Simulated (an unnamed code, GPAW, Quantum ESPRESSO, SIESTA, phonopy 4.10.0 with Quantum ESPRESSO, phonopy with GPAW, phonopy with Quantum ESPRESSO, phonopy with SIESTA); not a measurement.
# LiH (Fm-3m): frozen phonons in the unit cell

Wanted: relaxed cell and Γ modes of LiH (Fm-3m), from more than one program.

Method: DFT PBE, plane waves, GBRV ultrasoft pseudopotentials (first level), in Quantum ESPRESSO 7.5.

The database entry behind the starting cell differs from later determinations by our own check (the deuteride, about 0.2 % short), so it need not match the best structure at ambient conditions.

## (1) The starting structure

It takes space group Fm-3m (No. 225, cubic). The conventional cell has a = 4.074 Å, b = 4.074 Å, c = 4.074 Å, α = 90.00°, β = 90.00°, γ = 90.00°. Li has 6 H at 2.04 Å nearest. Nearest to H lie 6 Li at 2.04 Å. Farther neighbours are not listed.

## (2) A probe with smearing

A cheap run with smearing and empty bands tells whether the crystal has a gap, which sets the smearing width and the k meshes later on.

This step: DFT PBE, scalar-relativistic, plane waves, PAW; PAW set soft_1 (unnamed code).

input.yaml reads:

```yaml
crystal:
  lattice:
    - [-2.03675, 0.0, 2.03675]
    - [0.0, 2.03675, 2.03675]
    - [-2.03675, 2.03675, 0.0]
  atoms:
    - { symbol: Li, position: [0.0, 0.0, 0.0] }
    - { symbol: H, position: [0.5, 0.5, 0.5] }
kpoints:
  mp_grid: { grid: [8, 8, 8] }
hamiltonian:
  xc: pbe
  pseudopotentials: { kind: paw, paw: { folder: soft_1 } }
scf:
  occupations: { method: gaussian, width: 0.1 }
output:
  forces: true
  stress: true
  eigenvalues: true
```

Started as:

```
> dft run input.yaml --threads 2 --pin off --max-ram 5120MiB --backend cpu --events-out ev --progress --plain --runs-dir out
```

Numbers of over 12 decimals in the logs are rounded to 6 here.

The program printed:

```text
Engine: dft, aarch64-unknown-linux-gnu
Pseudopotentials: kind: paw
Pseudopotential: Li, paw, valence charge 3, recommended cutoff 420 eV (normal), soft_1/Li.paw
Pseudopotential: H, paw, valence charge 1, recommended cutoff 420 eV (normal), soft_1/H.paw
Functional definition: PBE
  parameter kappa = 0.804
  parameter beta = 0.066725
  exchange = pbe_x(kappa = kappa, mu = beta*pi^2/3)
  correlation = pbe_c(beta = beta)
Crystal: 2 atoms, lattice volume = 16.898 Å³
Basis set: ecut = 420 eV, 331 PW (Γ), exchange–correlation on 40×40×40 points (8 copies of the dense FFT grid, shifted against one another)
Bands: 6, of which v1, the nominal top of the filled ones, is band 2 counted from 1 (1 counted from 0)
Symmetry: 48 space group operations
Space group: Fm-3m (ITA 225), of the structure as read, at distance tolerance 2.6e-5 Å
k-points: 29 of 512
Non-local potential: Li, projectors of the file, l = 0: 3, l = 1: 2, l = 2: 1
[...]
E_vpaw       = -18.335262  (= ΣTr[D̂ρ^β])
  E_aug_tail   = -0.000530  (compensation charges beyond the density's cutoff)
  E_ewald      = -92.592916
  E_smearing   = -0.000000  (= −TS)
  E_closure    = -0.000000  (closes the sum)
  Σ components = -221.387978   (vs F -221.387978, Δ=0.00e0)
--- Forces (eV/Å), atoms counted from 1 ---
  atom   1  Li     0.00000000    -0.00000000     0.00000000
  atom   2  H     -0.00000000    -0.00000000    -0.00000000
  max |Σ_I F_I| component: 1.25e-30 eV/Å
--- Stress (GPa, compression-positive) ---
       -1.638115      -0.000000       0.000000
        0.000000      -1.638115       0.000000
        0.000000      -0.000000      -1.638115
  P = ⅓ Tr σ = -1.6381 GPa (-16.381 kbar)
--- Band table (eV; the first three rows and the last of 29) ---
  k-point 0: bands = ["-43.8594", "-4.7962", "15.9396", "17.8579", "17.8579", "17.8579"]
  k-point 1: bands = ["-43.8538", "-4.5248", "13.8899", "16.5159", "17.3327", "17.3327"]
  k-point 2: bands = ["-43.8402", "-3.7465", "9.9212", "15.0569", "16.6655", "16.6655"]
  k-point 28: bands = ["-43.8089", "0.2590", "5.6949", "5.6949", "11.8614", "17.5766"]
[key lines of the parts left out:]
SCF converged after 6 iterations
Free energy (F): -221.387978 eV
Fermi energy:    1.972850 eV
```

Wall time 0.75 s (2 threads of Arm Neoverse V2, shared host); peak memory 0.23 GiB.

Numbers from this step:

```
pressure          : -1.638 GPa
gap on the k-mesh : 3.018 eV
volume per atom   : 8.449 Å³
```

A gap of 3.0 eV opens on this mesh, so the crystal is taken as an insulator; the start stands at -1.6 GPa.

## (3) The level's own cell, Quantum ESPRESSO PBE

A level has its own equilibrium cell, which is sought here; levels that aren't relaxed below take the first one's cell. Plane waves with GBRV ultrasoft potentials: the basis doesn't move with the atoms and converges with the cutoff.

This step: DFT PBE, plane waves, GBRV ultrasoft pseudopotentials (Quantum ESPRESSO 7.5).

relax.py reads:

```python
import os
import numpy as np
from ase.io import read, write
from ase.calculators.espresso import Espresso, EspressoProfile
from ase.constraints import FixSymmetry
from ase.optimize import BFGS
from ase.filters import FrechetCellFilter

def calculator(label):
    return Espresso(profile=EspressoProfile(command='mpirun -n 2 pw.x -nk 2', pseudo_dir=os.path.abspath('pseudo')), directory=label,
                    pseudopotentials={'Li': 'Li.upf', 'H': 'H.upf'}, kpts=(8, 8, 8),
                    input_data=dict(ecutwfc=61.0, ecutrho=366.0, occupations='smearing', smearing='gaussian', degauss=0.002, conv_thr=1e-10,
                                    mixing_beta=0.7, electron_maxstep=200, tprnfor=True, tstress=True))

atoms = read('POSCAR')
atoms.set_constraint(FixSymmetry(atoms, symprec=1e-3))
atoms.calc = calculator('relax')
opt = BFGS(FrechetCellFilter(atoms), trajectory='relax.traj')
if not opt.run(fmax=0.002, steps=80):
    raise RuntimeError('relaxation not converged')
print('cell', atoms.cell.cellpar().round(4), 'volume per atom', round(atoms.get_volume() / len(atoms), 4))
```

POSCAR reads:

```
Li H 
 1.0000000000000000
    -2.0367500000000001    0.0000000000000000    2.0367500000000001
     0.0000000000000000    2.0367500000000001    2.0367500000000001
    -2.0367500000000001    2.0367500000000001    0.0000000000000000
 Li  H  
   1   1
Direct
 -0.0000000000000000  0.0000000000000000 -0.0000000000000000
  0.5000000000000000  0.5000000000000000  0.5000000000000000
```

Started as:

```
> python relax.py
```

The program printed:

```text
[clock times left out]
Step          Energy          fmax
BFGS:    0     -213.601979        0.086762
BFGS:    1     -213.602295        0.083643
BFGS:    2     -213.606280        0.004442
BFGS:    3     -213.606290        0.000111
cell [ 2.8335  2.8335  2.8335 60.     60.     60.    ] volume per atom 8.0435
```

Step by step:

```
step  energy less that of the first step (eV)  volume (Å³)
   1                                   0.0000        16.90
   2                                  -0.0003        16.87
   3                                  -0.0043        16.05
   4                                  -0.0043        16.09
```

```
conventional cell, symmetrised  before  after  change
                         a (Å)   4.074  4.007  -1.6 %
                         b (Å)   4.074  4.007  -1.6 %
                         c (Å)   4.074  4.007  -1.6 %
              volume (Å³/atom)    8.45   8.04  -4.8 %
```

Final coordinates:

```
CELL_PARAMETERS angstrom
-2.00362 0.00000 2.00362
0.00000 2.00362 2.00362
-2.00362 2.00362 0.00000
ATOMIC_POSITIONS crystal
Li 0.00000 0.00000 0.00000
H 0.50000 0.50000 0.50000
```

Worked out from the results:

```
volume per atom : 8.044 Å³
```

The cutoff is raised for this step, since the stress converges more slowly than the forces and a low one would shrink the cell.

## (4) Displaced cells, Quantum ESPRESSO PBE (own cell)

At the zone centre all cells move alike, so single atoms of the unit cell are moved, by 0.02 Å along the few directions that symmetry leaves unlike.

forces.py reads:

```python
import os
import numpy as np
from ase.io import read, write
from ase.calculators.espresso import Espresso, EspressoProfile
from glob import glob

def calculator(label):
    return Espresso(profile=EspressoProfile(command='mpirun -n 2 pw.x -nk 2', pseudo_dir=os.path.abspath('pseudo')), directory=label,
                    pseudopotentials={'Li': 'Li.upf', 'H': 'H.upf'}, kpts=(8, 8, 8),
                    input_data=dict(ecutwfc=45.0, ecutrho=270.0, occupations='smearing', smearing='gaussian', degauss=0.002, conv_thr=1e-10,
                                    mixing_beta=0.7, electron_maxstep=200, tprnfor=True, tstress=False))

forces = []
for name in sorted(glob('POSCAR-*')):
    atoms = read(name, format='vasp')
    atoms.calc = calculator(name.replace('POSCAR', 'disp'))
    forces.append(atoms.get_forces())
    print(name, 'energy', round(atoms.get_potential_energy(), 6), 'eV  largest force', round(float(abs(forces[-1]).max()), 5), 'eV/A', flush=True)
np.save('forces.npy', np.array(forces))
```

POSCAR reads:

```
Li H 
 1.0000000000000000
    -2.0036186999999992    0.0000000000000000    2.0036186999999996
     0.0000000000000000    2.0036186999999979    2.0036186999999992
    -2.0036186999999992    2.0036186999999979    0.0000000000000000
 Li  H  
   1   1
Direct
  0.0000000000000000  0.0000000000000000  0.0000000000000000
  0.5000000000000000  0.5000000000000001  0.5000000000000000
```

displace.py reads:

```python
import phonopy
from phonopy.interface.calculator import read_crystal_structure, write_supercells_with_displacements

cell, info = read_crystal_structure('POSCAR', interface_mode='vasp')
ph = phonopy.Phonopy(cell, supercell_matrix=[1, 1, 1], primitive_matrix='P')
ph.generate_displacements(distance=0.02)
write_supercells_with_displacements('vasp', ph.supercell, ph.supercells_with_displacements)
ph.save('phonopy_disp.yaml')
print(len(ph.supercells_with_displacements), 'displaced supercells of', len(ph.supercell), 'atoms')
```

Started as:

```
> python displace.py
> python forces.py
```

The program printed:

```text
POSCAR-001 energy -213.605947 eV  largest force 0.01562 eV/A
POSCAR-002 energy -213.605947 eV  largest force 0.01562 eV/A
```

The largest force component is 0.016 eV/Å. The forces are taken at 45 Ry, well under the cutoff of the relaxation, so they carry a larger basis error.

## (5) Force constants by phonopy, Quantum ESPRESSO PBE (own cell)

Forces over shifts give the constants, symmetry fills in the rest, and the drift of the forces is removed so that the acoustic modes vanish at Γ.

phonons.py reads:

```python
import numpy as np
import phonopy

ph = phonopy.load('phonopy_disp.yaml', produce_fc=False, is_nac=False)
f = np.load('forces.npy')
ph.forces = f - f.mean(axis=1, keepdims=True)
ph.produce_force_constants()
ph.symmetrize_force_constants()
ph.run_qpoints([[0, 0, 0]])
print('THz', np.round(ph.qpoints.frequencies[0], 3))
ph.set_irreps([0, 0, 0], degeneracy_tolerance=0.05)
ph.show_irreps()
```

Started as:

```
> python phonons.py
```

The program printed:

```text
THz [ 0.     0.     0.    17.512 17.512 17.512]

-------------------------------
  Irreducible representations
-------------------------------
q-point: [0. 0. 0.]
Point group: m-3m
Point group at q-point: m-3m

Original rotation matrices:

     1         2         3         4         5         6
 --------  --------  --------  --------  --------  --------
  1  0  0  -1  0  0   1  1  1  -1 -1 -1   0  1  0   0 -1  0
  0  1  0   0 -1  0   0  0 -1   0  0  1   1  0  0  -1  0  0
  0  0  1   0  0 -1  -1  0  0   1  0  0  -1 -1 -1   1  1  1

     7         8         9        10        11        12
 --------  --------  --------  --------  --------  --------
  0  0 -1   0  0  1   0  0  1   0  0 -1  -1  0  0   1  0  0
  1  1  1  -1 -1 -1  -1 -1 -1   1  1  1   0 -1  0   0  1  0
  0 -1  0   0  1  0   1  0  0  -1  0  0   1  1  1  -1 -1 -1

    13        14        15        16        17        18
 --------  --------  --------  --------  --------  --------
 -1 -1 -1   1  1  1   0 -1  0   0  1  0   0  0  1   0  0 -1
  0  0  1   0  0 -1  -1  0  0   1  0  0   0  1  0   0 -1  0
  0  1  0   0 -1  0   0  0 -1   0  0  1  -1 -1 -1   1  1  1

    19        20        21        22        23        24
 --------  --------  --------  --------  --------  --------
 -1  0  0   1  0  0  -1 -1 -1   1  1  1   0 -1  0   0  1  0
  0  0 -1   0  0  1   1  0  0  -1  0  0   1  1  1  -1 -1 -1
  0 -1  0   0  1  0   0  0  1   0  0 -1  -1  0  0   1  0  0

    25        26        27        28        29        30
 --------  --------  --------  --------  --------  --------
  1  0  0  -1  0  0   1  1  1  -1 -1 -1   0  1  0   0 -1  0
 -1 -1 -1   1  1  1   0 -1  0   0  1  0   0  0  1   0  0 -1
  0  1  0   0 -1  0   0  0 -1   0  0  1   1  0  0  -1  0  0

    31        32        33        34        35        36
 --------  --------  --------  --------  --------  --------
  0  0 -1   0  0  1  -1 -1 -1   1  1  1   0 -1  0   0  1  0
[...]
37        38        39        40        41        42
 --------  --------  --------  --------  --------  --------
[...]
43        44        45        46        47        48
 --------  --------  --------  --------  --------  --------
[...]
Transformation matrix:

-0.500  0.000 -0.500
 0.000  0.500  0.500
 0.500  0.500  0.000

Rotation matrices after transformation matrix:

     E         i        C4        S4       C4^2       sgh
 --------  --------  --------  --------  --------  --------
[...]
C4        S4       C4^2       sgh       C2        sgd
 --------  --------  --------  --------  --------  --------
[...]
C4^2       sgh       C2        sgd       C3        S6
 --------  --------  --------  --------  --------  --------
[...]
C2        sgd       C3        S6        C4        S4
 --------  --------  --------  --------  --------  --------
[...]
C3        S6        C2        sgd       C3        S6
 --------  --------  --------  --------  --------  --------
[...]
C4        S4        C3        S6        C4        S4
 --------  --------  --------  --------  --------  --------
[...]
0  1  0   0 -1  0   0  0  1   0  0 -1   0  0  1   0  0 -1
  1  0  0  -1  0  0   1  0  0  -1  0  0   0 -1  0   0  1  0

    C3        S6        C2        sgd       C3        S6
 --------  --------  --------  --------  --------  --------
  0 -1  0   0  1  0  -1  0  0   1  0  0   0 -1  0   0  1  0
  0  0  1   0  0 -1   0  0  1   0  0 -1   0  0 -1   0  0  1
 -1  0  0   1  0  0   0  1  0   0 -1  0   1  0  0  -1  0  0

    C2        sgd       C3        S6        C4        S4
 --------  --------  --------  --------  --------  --------
 -1  0  0   1  0  0   0  1  0   0 -1  0   1  0  0  -1  0  0
  0  0 -1   0  0  1   0  0 -1   0  0  1   0  0 -1   0  0  1
  0 -1  0   0  1  0  -1  0  0   1  0  0   0  1  0   0 -1  0

Character table:

  1 (  -0.000): T1u
    ( 3,   0.0) ( 3, 180.0) ( 1,   0.0) ( 1, 180.0) ( 1, 180.0) ( 1,   0.0)
    ( 1,   0.0) ( 1, 180.0) ( 1, 180.0) ( 1,   0.0) ( 1, 180.0) ( 1,   0.0)
    ( 1, 180.0) ( 1,   0.0) ( 1, 180.0) ( 1,   0.0) ( 0,   0.0) ( 0,   0.0)
    ( 1, 180.0) ( 1,   0.0) ( 0,   0.0) ( 0,   0.0) ( 1,   0.0) ( 1, 180.0)
    ( 0,   0.0) ( 0,   0.0) ( 1, 180.0) ( 1,   0.0) ( 0,   0.0) ( 0,   0.0)
    ( 1,   0.0) ( 1, 180.0) ( 0,   0.0) ( 0,   0.0) ( 1,   0.0) ( 1, 180.0)
    ( 0,   0.0) ( 0,   0.0) ( 1, 180.0) ( 1,   0.0) ( 0,   0.0) ( 0,   0.0)
    ( 1, 180.0) ( 1,   0.0) ( 0,   0.0) ( 0,   0.0) ( 1,   0.0) ( 1, 180.0)

  4 (  17.512): T1u
    ( 3,   0.0) ( 3, 180.0) ( 1,   0.0) ( 1, 180.0) ( 1, 180.0) ( 1,   0.0)
    ( 1,   0.0) ( 1, 180.0) ( 1, 180.0) ( 1,   0.0) ( 1, 180.0) ( 1,   0.0)
    ( 1, 180.0) ( 1,   0.0) ( 1, 180.0) ( 1,   0.0) ( 0,   0.0) ( 0,   0.0)
    ( 1, 180.0) ( 1,   0.0) ( 0,   0.0) ( 0,   0.0) ( 1,   0.0) ( 1, 180.0)
    ( 0,   0.0) ( 0,   0.0) ( 1, 180.0) ( 1,   0.0) ( 0,   0.0) ( 0,   0.0)
    ( 1,   0.0) ( 1, 180.0) ( 0,   0.0) ( 0,   0.0) ( 1,   0.0) ( 1, 180.0)
    ( 0,   0.0) ( 0,   0.0) ( 1, 180.0) ( 1,   0.0) ( 0,   0.0) ( 0,   0.0)
    ( 1, 180.0) ( 1,   0.0) ( 0,   0.0) ( 0,   0.0) ( 1,   0.0) ( 1, 180.0)
```

Numbers from this step:

| Item | Value |
| --- | --- |
| highest optical zone-centre mode (no LO-TO term) | 584.1 cm⁻¹ |
| lowest optical zone-centre mode | 584.1 cm⁻¹ |

No LO-TO term; unit eigenvectors of the mass-weighted matrix. Modes at Γ, with each element's share of the kinetic energy:

```
mode  frequency (cm⁻¹)  symmetry  Li %  H %
   1               0.0       T1u    87   13
   2               0.0       T1u    87   13
   3               0.0       T1u    87   13
   4             584.1       T1u    13   87
   5             584.1       T1u    13   87
   6             584.1       T1u    13   87
```

Displacements in mode 6 (584.1 cm⁻¹), the largest set to 1:
```
Li1  0.00  0.00 -0.15
H2   0.00  0.00  1.00
```

The lowest optical mode at Γ lies at 584 cm⁻¹.

## (6) Forces on displaced atoms, SIESTA PBE TZP

Strictly confined atomic orbitals (TZP) keep the basis small; forces then carry an error of the basis and a ripple from the real-space grid.

This step: DFT PBE, numerical atomic orbitals (TZP), PseudoDojo norm-conserving pseudopotentials converted to PSML (SIESTA 5.4.2).

forces.py reads:

```python
import os
import numpy as np
from ase.io import read, write
from ase.units import Rydberg
from ase.calculators.siesta import Siesta
from ase.calculators.siesta.parameters import Species
from glob import glob

def calculator(label):
    return Siesta(label='siesta', directory=label, command='mpirun -n 2 siesta < PREFIX.fdf > PREFIX.out', xc='PBE', basis_set='TZP',
                  energy_shift=0.01 * Rydberg, mesh_cutoff=800 * Rydberg, spin='non-polarized', pseudo_path=os.path.abspath('pseudo'), symlink_pseudos=True,
                  species=[Species(symbol=e, basis_set='TZP', pseudopotential=e + '.psml') for e in ['Li', 'H']],
                  fdf_arguments={'kgrid.MonkhorstPack': ['8 0 0 0.0', '0 8 0 0.0', '0 0 8 0.0'], 'SCF.DM.Tolerance': 1e-6, 'MaxSCFIterations': 200, 'SCF.MustConverge': True,
                                 'ElectronicTemperature': '0.01 eV', 'SCF.Mixer.Weight': 0.2, 'SCF.Mixer.History': 8, 'Diag.ParallelOverK': True, 'PAO.Polarization.NonPerturbative': True,
                                 'Grid.CellSampling': ['0.5 0.5 0.0', '0.5 0.0 0.5', '0.0 0.5 0.5']})

forces = []
for name in sorted(glob('POSCAR-*')):
    atoms = read(name, format='vasp')
    atoms.calc = calculator(name.replace('POSCAR', 'disp'))
    forces.append(atoms.get_forces())
    print(name, 'energy', round(atoms.get_potential_energy(), 6), 'eV  largest force', round(float(abs(forces[-1]).max()), 5), 'eV/A', flush=True)
np.save('forces.npy', np.array(forces))
```

POSCAR is that of step 4.

displace.py is that of step 4.

Started as:

```
> python displace.py
> python forces.py
```

The program printed:

```text
POSCAR-001 energy -212.53797 eV  largest force 0.01585 eV/A
POSCAR-002 energy -212.537971 eV  largest force 0.01585 eV/A
```

Numbers from this step:

```yaml
net_force_left_over_by_displaced_cell: 1.00e-4, 1.00e-5 eV/Å
```

The largest force component is 0.016 eV/Å.

(Continued in part 2 of 2.)

[Host names and launcher messages were left out of these logs when they were recorded.]

[Logs are printed without paths, hosts, clocks, repeated set-up lines and the standing remarks that a program may print on its own settings, such as how far it seeks lower states.]

[Hosts, paths, dates, database ids (printed as entryN), source tags and the programs' standing remarks are cut or masked in the printed files.]
